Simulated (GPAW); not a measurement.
Computed results, one entry a study.

Optical response of MgTe. It takes space group P6_3mc (No. 186, hexagonal). The conventional cell has a = 4.520 Å, b = 4.520 Å, c = 7.330 Å, α = 90.00°, β = 90.00°, γ = 120.00°. Te has 4 Mg at 2.74 to 2.82 Å nearest. Nearest to Mg lie 4 Te at 2.74 to 2.82 Å. Farther neighbours and most contacts between anions are not listed. The calculation used DFT, PBE, plane-wave PAW (GPAW data sets), scalar-relativistic, RPA, optical limit (and 2 further levels or steps) in GPAW 26.7.0, with response mesh 8×8×5, line width 0.1 eV, local field cutoff 60 eV, cutoff 500 eV, RPA kernel in one of its runs. The electronic dielectric constant ε∞, mean over x, y and z (by symmetry where fewer were run) (RPA) is 4.96. The main peak of Im epsilon, first axis is 4.51 eV. The centre of weight of the strongest loss peak in the window, first axis is 13.4 eV. It took 3 runs, 8.5 min in all on 1 thread of Arm Neoverse V1, shared host (the runs of this entry). At this level (PBE, RPA) MgTe has a mean ε∞ = 4.96 and n = 2.24 at 1550 nm (E ∥ x), and Im ε peaks at 4.5 eV (E ∥ x). On the mesh the gap is 2.57 eV and the least direct gap 2.57 eV. The mesh misses the corner K of the hexagonal zone, so gaps read from it can be too wide where band edges lie there. Excitons and phonon-assisted transitions are missing; PBE gaps are as a rule too small, which pulls the onset down and ε∞ up. Distinct maxima of Im ε, read by a parabola through the highest points, lie at 4.51 eV (14), 5.45 eV (8.9), 6.75 eV (5.6) and 8.03 eV (4.1) for E ∥ x. Spin-orbit coupling is left out although heavy atoms are present.

[Hosts, paths, dates, database ids (printed as entryN), source tags and the programs' standing remarks are cut or masked in the printed files.]
